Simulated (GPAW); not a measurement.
# Optical response of B2W

Aim: the dielectric function of B2W, and the optical constants that follow from it.

Calculated with GPAW 26.7.0; DFT, PBE, plane-wave PAW (GPAW data sets), scalar-relativistic, RPA, optical limit.

**1. The starting structure**

Symmetry: P6/mmm, No. 191, hexagonal system. Conventional cell: a = 3.020 Å, b = 3.020 Å, c = 3.050 Å, α = 90.00°, β = 90.00°, γ = 120.00°. W has 12 B at 2.32 Å nearest. Nearest to B lie 3 B at 1.74 Å and 6 W at 2.32 Å. Farther neighbours are not listed.

**2. Ground state**

First the ground state: is it a metal or has it a gap?

This step: DFT, PBE, plane-wave PAW (GPAW data sets), scalar-relativistic, ground state (GPAW 26.7.0).

The input, gs.py:

```python
from ase import Atoms
from ase.dft.bandgap import bandgap
from gpaw import GPAW, PW, FermiDirac

atoms = Atoms(['W', 'B', 'B'],
              cell=[[3.019999999983, 0.000000000000, 0.000000000000],
                    [-1.509999999992, 2.615396719414, 0.000000000000],
                    [0.000000000000, 0.000000000000, 3.050000000000]],
              scaled_positions=[[0.000000000000, 0.000000000000, 0.000000000000],
                                [0.666666666667, 0.333333333333, 0.500000000000],
                                [0.333333333333, 0.666666666667, 0.500000000000]],
              pbc=[True, True, True])
atoms.calc = GPAW(mode=PW(400), xc='PBE', kpts={'size': (9, 9, 7), 'gamma': True},
                  occupations=FermiDirac(0.05), maxiter=150, txt='gs.txt')
print('energy (eV)', atoms.get_potential_energy())
print('Fermi level (eV)', atoms.calc.get_fermi_level())
print('valence electrons', atoms.calc.get_number_of_electrons())
print('gap (eV)', bandgap(atoms.calc, output=None)[0])
print('direct gap (eV)', bandgap(atoms.calc, direct=True, output=None)[0])
atoms.calc.write('gs.gpw')
```

Launch:

```
> OMP_NUM_THREADS=1 python gs.py
```

Numbers of over 12 decimals in the logs are rounded to 6 here.

The program printed:

```text
__  _  _
 | _ |_)|_||  |
 |__||  | ||/\| - 26.7.0

Versions:
  Python: 3.12.14
  ASE:    3.29.0
  Numpy:  2.5.5
  Scipy:  1.18.1
  Libxc:  7.0.0

Input parameters:
  mode=PW(ecut=400.0),
  kpts=MonkhorstPack(size=(9, 9, 7), gamma=True),
  maxiter=150,
  occupations=Occupations(name='fermi-dirac', width=0.05, fixmagmom=False),
  xc=XC(name='PBE')

Diagonalizing LCAO Hamiltonian
Converting LCAO to pw mode

         B
            B

       W

Atoms  # Å, Bohr magnetons
|   | symbol |         x |        y |        z |    initial magnetic moments |
| 0 |      W |  0.000000 | 0.000000 | 0.000000 | ( 0.0000,  0.0000,  0.0000) |
| 1 |      B |  1.510000 | 0.871799 | 1.525000 | ( 0.0000,  0.0000,  0.0000) |
| 2 |      B | -0.000000 | 1.743598 | 1.525000 | ( 0.0000,  0.0000,  0.0000) |

Unit cell  # Å
| periodic |         x |        y |        z |  lengths |     angles |
|      yes |  3.020000 | 0.000000 | 0.000000 | 3.020000 |  90.000000 |
|      yes | -1.510000 | 2.615397 | 0.000000 | 3.020000 |  90.000000 |
|      yes |  0.000000 | 0.000000 | 3.050000 | 3.050000 | 120.000000 |

Number of symmetries: 24
Symmetry operations  # r_c * U_cc + t_c -> r_c
|    | kind |            matrix            |
|  0 |  σ   |  1, 1, 0,  0,-1, 0,  0, 0, 1 |
|  1 |  C2  |  1, 1, 0,  0,-1, 0,  0, 0,-1 |
|  2 |  C6  |  1, 1, 0, -1, 0, 0,  0, 0, 1 |
|  3 |  S6  |  1, 1, 0, -1, 0, 0,  0, 0,-1 |
|  4 |  E   |  1, 0, 0,  0, 1, 0,  0, 0, 1 |
|  5 |  σ   |  1, 0, 0,  0, 1, 0,  0, 0,-1 |
|  6 |  σ   |  1, 0, 0, -1,-1, 0,  0, 0, 1 |
|  7 |  C2  |  1, 0, 0, -1,-1, 0,  0, 0,-1 |
|  8 |  σ   |  0, 1, 0,  1, 0, 0,  0, 0, 1 |
|  9 |  C2  |  0, 1, 0,  1, 0, 0,  0, 0,-1 |
| 10 |  C3  |  0, 1, 0, -1,-1, 0,  0, 0, 1 |
| 11 |  S3  |  0, 1, 0, -1,-1, 0,  0, 0,-1 |
| 12 |  C6  |  0,-1, 0,  1, 1, 0,  0, 0, 1 |
| 13 |  S6  |  0,-1, 0,  1, 1, 0,  0, 0,-1 |
| 14 |  σ   |  0,-1, 0, -1, 0, 0,  0, 0, 1 |
| 15 |  C2  |  0,-1, 0, -1, 0, 0,  0, 0,-1 |
| 16 |  σ   | -1, 0, 0,  1, 1, 0,  0, 0, 1 |
| 17 |  C2  | -1, 0, 0,  1, 1, 0,  0, 0,-1 |
| 18 |  C2  | -1, 0, 0,  0,-1, 0,  0, 0, 1 |
| 19 |  i   | -1, 0, 0,  0,-1, 0,  0, 0,-1 |
| 20 |  C3  | -1,-1, 0,  1, 0, 0,  0, 0, 1 |
| 21 |  S3  | -1,-1, 0,  1, 0, 0,  0, 0,-1 |
| 22 |  σ   | -1,-1, 0,  0, 1, 0,  0, 0, 1 |
| 23 |  C2  | -1,-1, 0,  0, 1, 0,  0, 0,-1 |

BZ-sampling:
  Number of BZ points: 567
  Number of IBZ points: 48

  Monkhorst-Pack size: [9, 9, 7]
  Monkhorst-Pack shift: [0, 0, 0]

K-points  # in reciprocal-cell coordinates
|     |                                coordinates |     weight |
|   0 | (  0.00000000,   0.00000000,   0.00000000) | 0.00176367 |
|   1 | (  0.00000000,   0.00000000,   0.14285714) | 0.00352734 |
|   2 | (  0.00000000,   0.00000000,   0.28571429) | 0.00352734 |
|   3 | (  0.00000000,   0.00000000,   0.42857143) | 0.00352734 |
|   4 | (  0.11111111,   0.00000000,   0.00000000) | 0.01058201 |
|   5 | (  0.11111111,   0.00000000,   0.14285714) | 0.02116402 |
|   6 | (  0.11111111,   0.00000000,   0.28571429) | 0.02116402 |
|   7 | (  0.11111111,   0.00000000,   0.42857143) | 0.02116402 |
|   8 | (  0.22222222,  -0.11111111,   0.00000000) | 0.01058201 |
|   9 | (  0.22222222,  -0.11111111,   0.14285714) | 0.02116402 |
| ... |                                            |            |
|  47 | (  0.44444444,   0.44444444,   0.42857143) | 0.02116402 |

Plane wave coefficients: 453
Cutoff: 400.0 eV

Spin-components: 1 (collinear spins)
Bands:           16
Projectors:      16
Spin-degeneracy: 2
Datatype:        complex128

Parallelization:
  kpt:    1
  domain: 1
  band:   1

Density:
  Valence electrons: 20.0
  Components: 1
  Grid points: [14 14 15]
  Charge: 0.0  # |e|

Potential:
  Grid points: [14 14 15]

species:
  W:
    name:    Tungsten
    id:
    Z:       74.0
    valence: 14
    core:    60
    charge:  0.0  # [|e|]
    compensation charges:
      type: gauss
      rc: 0.40  # [Å]
      lmax: 2
    cutoffs:
      filter: 2.36  # [Å]
      core: 3.02  # [Å]
    projectors
    | kind |    occ | energy [eV] | rcut [Å] |
    |   5s |  2.000 |     -78.830 |    1.344 |
    |   6s |  2.000 |      -5.697 |    1.344 |
    |   5p |  6.000 |     -43.233 |    1.355 |
    |   6p |  0.000 |      -1.367 |    1.355 |
    |   5d |  4.000 |      -4.494 |    1.228 |
    |    d |        |      22.717 |    1.228 |

    Using partial waves for W as LCAO basis

  B:
    name:    Boron
    id:
    Z:       5.0
    valence: 3
    core:    2
    charge:  0.0  # [|e|]
    compensation charges:
      type: gauss
      rc: 0.20  # [Å]
      lmax: 2
    cutoffs:
      filter: 1.14  # [Å]
      core: 1.38  # [Å]
    projectors
    | kind |    occ | energy [eV] | rcut [Å] |
    |   2s |  2.000 |      -9.443 |    0.635 |
    |   2p |  1.000 |      -3.606 |    0.635 |
    |    s |        |      17.768 |    0.635 |
    |    p |        |      23.605 |    0.635 |
    |    d |        |       0.000 |    0.635 |

    Using partial waves for B as LCAO basis

Reference energy: -440110.650790  # eV

eigensolver:
  PPCG
  Converge bands: occupied
  niter=2

density mixing:
  MSR1-Mixer
  Pratt-step length: 0.05
  Maximum mixing coefficient: 0.75
  Old densities: 10
  SVD Regularization: 0.005
  Good broyden scale: 1.0
  Trust region scale: 1.0
  Backstep threshold: 4.0
  History deletion threshold: 6.0
  Fourier metric: weight=20.0, sigma=0.015

occupation numbers:
  Fermi-Dirac:
    width: 0.0500  # eV

poisson solver:
  ecut: 3200.0  # eV

xc functional:
  name: PBE with 2 nearest neighbor stencil

convergence criteria:
- Maximum [total energy] change in last 3 cyles: 0.0005 eV / valence electron
- Maximum integral of absolute [dens]ity change: 0.0001 electrons / valence electron
- Maximum integral of absolute [eigenst]ate change: 4e-08 eV^2 / valence electron
maximum number of iterations: 150

SCF iterations
|iter     |      energy | eigst |  dens |
|iter:   1||  -26.500073 | +0.28 |       |
|iter:   2||  -26.010224 | -1.98 | -0.94 |
|iter:   3||  -24.837956 | -0.67 | -1.01 |
|iter:   4||  -24.848508 | -2.81 | -1.82 |
|iter:   5||  -24.860283 | -3.50 | -2.09 |
|iter:   6||  -24.860502 | -5.27 | -3.06 |
|iter:   7||  -24.860524c| -6.04 | -3.58 |
|iter:   8||  -24.860524c| -8.05c| -4.49c|

Converged in 8 steps
SCF loop duration: 4.131 s (0.516 s/step)
Energy contributions relative to reference atoms: (reference = -440110.650790)

Energy contributions:
  Kinetic:          41.032619
  Coulomb:         -34.098143
  Zero:             -0.007270
  External:          0.000000
  Xc:              -31.783425
  Entropy:          -0.008610
  Spinorbit:         0.000000
  ----------------------------
  Free energy:     -24.864829
  Extrapolated:    -24.860524

dipole moment: (-5.593713, -9.688595, -11.298559)  # |e|*Ang

Fermi level: 17.236
Eigenvalues  # (at kpt = [0.000, 0.000, 0.000])
| band index |      eig [eV] | occ [0-2] |
|          0 |       -57.760 |     2.000 |
|          1 |       -22.381 |     2.000 |
|          2 |       -22.104 |     2.000 |
|          3 |       -22.104 |     2.000 |
|          4 |         0.411 |     2.000 |
|          5 |        10.898 |     2.000 |
|          6 |        10.898 |     2.000 |
|          7 |        11.000 |     2.000 |
|          8 |        13.418 |     2.000 |
|          9 |        17.589 |     0.002 |
|         10 |        17.589 |     0.002 |
|         11 |        20.556 |     0.000 |
|         12 |        20.556 |     0.000 |
|         13 |        20.656 |     0.000 |
|         14 |        20.656 |     0.000 |
|         15 |        20.886 |     0.000 |

No gap
No difference between direct/indirect transitions

--- standard output ---
energy (eV) -24.860524
Fermi level (eV) 17.235627
valence electrons 20.0
gap (eV) 0.0
direct gap (eV) 0.0
```

Run time: 6.1 s. Hardware: 1 thread of Intel Xeon Platinum 8488C (Sapphire Rapids), shared host; peak memory 0.13 GiB.

Read-outs, printed or worked out from the files:

| Quantity | Value |
| --- | --- |
| energy | -24.86 eV |
| Fermi energy | 17.24 eV |
| electrons | 20 |

There are states at the Fermi level within the smearing, so the occupations stay smeared and the carriers get a Drude term.

**3. Bands for the response**

The response needs many more empty bands than the density does.

This step: DFT, PBE, plane-wave PAW (GPAW data sets), scalar-relativistic, bands at fixed density (GPAW 26.7.0).

The input, nscf.py:

```python
from ase.dft.bandgap import bandgap
from gpaw import GPAW, FermiDirac

calc = GPAW('gs.gpw').fixed_density(kpts={'size': (18, 18, 18), 'gamma': True}, nbands=31, convergence={'bands': 25},
                                    occupations=FermiDirac(0.05), txt='nscf.txt')
print('gap (eV)', bandgap(calc, output=None)[0])
print('direct gap (eV)', bandgap(calc, direct=True, output=None)[0])
print('top band over the Fermi level (eV)', min(calc.get_eigenvalues(kpt=k)[24] for k in range(len(calc.get_ibz_k_points()))) - calc.get_fermi_level())
calc.write('full.gpw', mode='all')
```

Launch:

```
> OMP_NUM_THREADS=1 python nscf.py
```

The program printed:

```text
Diagonalizing LCAO Hamiltonian
Converting LCAO to pw mode
convergence criteria:
- Maximum integral of absolute [eigenst]ate change: 4e-08 eV^2 / valence electron
maximum number of iterations: 150

SCF iterations
|iter     |      energy | eigst |  dens |
|iter:   1||             | +2.19 |       |
|iter:   2||             | +0.25 |       |
|iter:   3||             | -1.69 |       |
|iter:   4||             | -3.38 |       |
|iter:   5||             | -5.19 |       |
|iter:   6||             | -6.84 |       |
|iter:   7||             | -7.89c|       |
SCF steps: 7
  __  _  _
 | _ |_)|_||  |
 |__||  | ||/\| - 26.7.0

Versions:
  Python: 3.12.14
  ASE:    3.29.0
  Numpy:  2.5.5
  Scipy:  1.18.1
  Libxc:  7.0.0

Input parameters:
  mode=PW(ecut=400.0),
  convergence={'bands': 25},
  gpts=array([14, 14, 15]),
  kpts=MonkhorstPack(size=(18, 18, 18), gamma=True),
  maxiter=150,
  nbands=31,
  occupations=Occupations(name='fermi-dirac', width=0.05, fixmagmom=False),
  parallel={},
  xc=XC(name='PBE')

--- standard output ---
gap (eV) 0.0
direct gap (eV) 0.0
top band over the Fermi level (eV) 24.941572
```

It took 46 s on 1 thread; peak memory 0.26 GiB.

**4. Dielectric function, RPA**

Transitions between filled and empty bands, summed over the zone, give the optical response, so mesh, band count and broadening shape it.

The induced potential is part of this response.

This step: DFT, PBE, plane-wave PAW (GPAW data sets), scalar-relativistic, RPA, optical limit (GPAW 26.7.0).

The input, df.py:

```python
from gpaw.response.df import DielectricFunction

df = DielectricFunction('full.gpw', frequencies={'type': 'nonlinear', 'domega0': 0.03, 'omega2': 8},
                        ecut=50,
                        eta=0.05,
                        nbands=25,
                        rate=0.05,
                        txt='df.txt')
for direction in ['x', 'z']:
    df.get_dielectric_function(xc='RPA', direction=direction, filename=f'df_{direction}.csv')
```

Launch:

```
> OMP_NUM_THREADS=1 python df.py
```

The program printed:

```text
Using integrator: PointIntegrator
NonLinearFrequencyDescriptor(from 0.000 to 106.549 eV, 546 points)
Nonperiodic BCs:  [False False False]
Using integrator: PointIntegrator
NonLinearFrequencyDescriptor(from 0.000 to 106.549 eV, 546 points)
Nonperiodic BCs:  [False False False]
Using integrator: PointIntegrator

Calculating chi0 body with:
    Ground state adapter containing:
    Number of spins: 1
    Number of kpoints: 5832
    Number of irreducible kpoints: 370
    Number of completely occupied states: 9
    Number of partially occupied states: 13

    Linear response parametrization:
    q_c: [0.0, 0.0, 0.0]
    Number of frequency points: 546
    Planewave cutoff: 50.0
    Number of bands: 25
    Number of planewaves: 21
    Broadening (eta): 0.05

Integrating chi0 body.

Symmetries of q_c:
    Direct symmetries (Uq -> q): 24
    Indirect symmetries (TUq -> q): 0
In total 24 allowed symmetries.

370 groups of equivalent kpoints. 93.655693% reduction.

Integral kind: spectral function

Calculating chi0 optical extensions with:
    Ground state adapter containing:
    Number of spins: 1
    Number of kpoints: 5832
    Number of irreducible kpoints: 370
    Number of completely occupied states: 9
    Number of partially occupied states: 13

    Linear response parametrization:
    Number of frequency points: 546
    Planewave cutoff: 50.0
    Number of bands: 25
    Number of planewaves: 21
    Broadening (eta): 0.05
Integrating chi0 head and wings.

Symmetries of q_c:
    Direct symmetries (Uq -> q): 24
    Indirect symmetries (TUq -> q): 0
In total 24 allowed symmetries.

370 groups of equivalent kpoints. 93.655693% reduction.

Integral kind: spectral function wings

Calculating drude chi0 with:
    Number of frequency points:546
    Plasma frequency decay rate: 0.05 eV

    Ground state adapter containing:
    Number of spins: 1
    Number of kpoints: 5832
    Number of irreducible kpoints: 370
    Number of completely occupied states: 9
    Number of partially occupied states: 13

Symmetries of q_c:
    Direct symmetries (Uq -> q): 24
    Indirect symmetries (TUq -> q): 0
In total 24 allowed symmetries.

370 groups of equivalent kpoints. 93.655693% reduction.

Integral kind: intraband
Plasma frequency:
[[ 7.74-0.j  0.  -0.j  0.  +0.j]
 [ 0.  -0.j  7.74-0.j  0.  +0.j]
 [ 0.  +0.j  0.  +0.j 10.12+0.j]]
```

The job ended after 14 s (1 thread; peak memory 0.24 GiB).

The Im ε has structure finer than the step of the table below, so its rows give means over 0.5 eV, whole bins alone (the curve runs from 0.305 to 24.8 eV). Peaks (eV: height): E ∥ x 0.75: 125; E ∥ z 1.38: 53.2, 1.84: 45.4, 2.24: 30.9.

Sum at mesh points, not converged in k. Im ε against photon energy; means over each step:

| photon energy (eV) | E ∥ x | E ∥ z |
| --- | --- | --- |
| 1.0 | 55.5 | 49.4 |
| 1.5 | 35.1 | 40.1 |
| 2.0 | 24.7 | 32.4 |
| 2.5 | 16.5 | 22.6 |
| 3.0 | 9.76 | 12.9 |
| 3.5 | 8.86 | 8.70 |
| 4.0 | 4.36 | 4.62 |
| 4.5 | 3.63 | 5.18 |
| 5.0 | 3.10 | 4.18 |
| 5.5 | 3.21 | 5.23 |
| 6.0 | 5.00 | 6.04 |
| 6.5 | 7.65 | 6.34 |
| 7.0 | 8.96 | 7.66 |
| 7.5 | 10.1 | 6.37 |
| 8.0 | 10.0 | 7.34 |
| 8.5 | 9.00 | 6.56 |
| 9.0 | 11.0 | 7.43 |
| 9.5 | 9.01 | 6.72 |
| 10.0 | 8.48 | 5.90 |
| 10.5 | 8.66 | 5.73 |
| 11.0 | 7.03 | 6.20 |
| 11.5 | 6.57 | 7.65 |
| 12.0 | 5.11 | 6.46 |
| 12.5 | 4.47 | 6.42 |
| 13.0 | 3.81 | 4.46 |
| 13.5 | 3.17 | 2.78 |
| 14.0 | 2.87 | 2.64 |
| 14.5 | 2.51 | 2.44 |
| 15.0 | 2.02 | 1.98 |
| 15.5 | 2.14 | 1.62 |
| 16.0 | 1.84 | 1.39 |
| 16.5 | 1.44 | 1.18 |
| 17.0 | 1.29 | 1.24 |
| 17.5 | 1.14 | 0.995 |
| 18.0 | 0.877 | 0.919 |
| 18.5 | 1.00 | 1.01 |
| 19.0 | 0.748 | 0.669 |
| 19.5 | 0.831 | 0.738 |
| 20.0 | 0.776 | 0.756 |
| 20.5 | 0.739 | 0.608 |
| 21.0 | 0.625 | 0.607 |
| 21.5 | 0.562 | 0.634 |
| 22.0 | 0.496 | 0.590 |
| 22.5 | 0.400 | 0.451 |
| 23.0 | 0.454 | 0.491 |
| 23.5 | 0.450 | 0.500 |
| 24.0 | 0.421 | 0.491 |
| 24.5 | 0.381 | 0.445 |

(Continued in part 2 of 2.)

[Machine, clock and banner lines and Python warnings are left out of the logs.]

[Logs are printed without paths, hosts, clocks, repeated set-up lines and the standing remarks that a program may print on its own settings, such as how far it seeks lower states.]

[Hosts, paths, dates, database ids (printed as entryN), source tags and the programs' standing remarks are cut or masked in the printed files.]
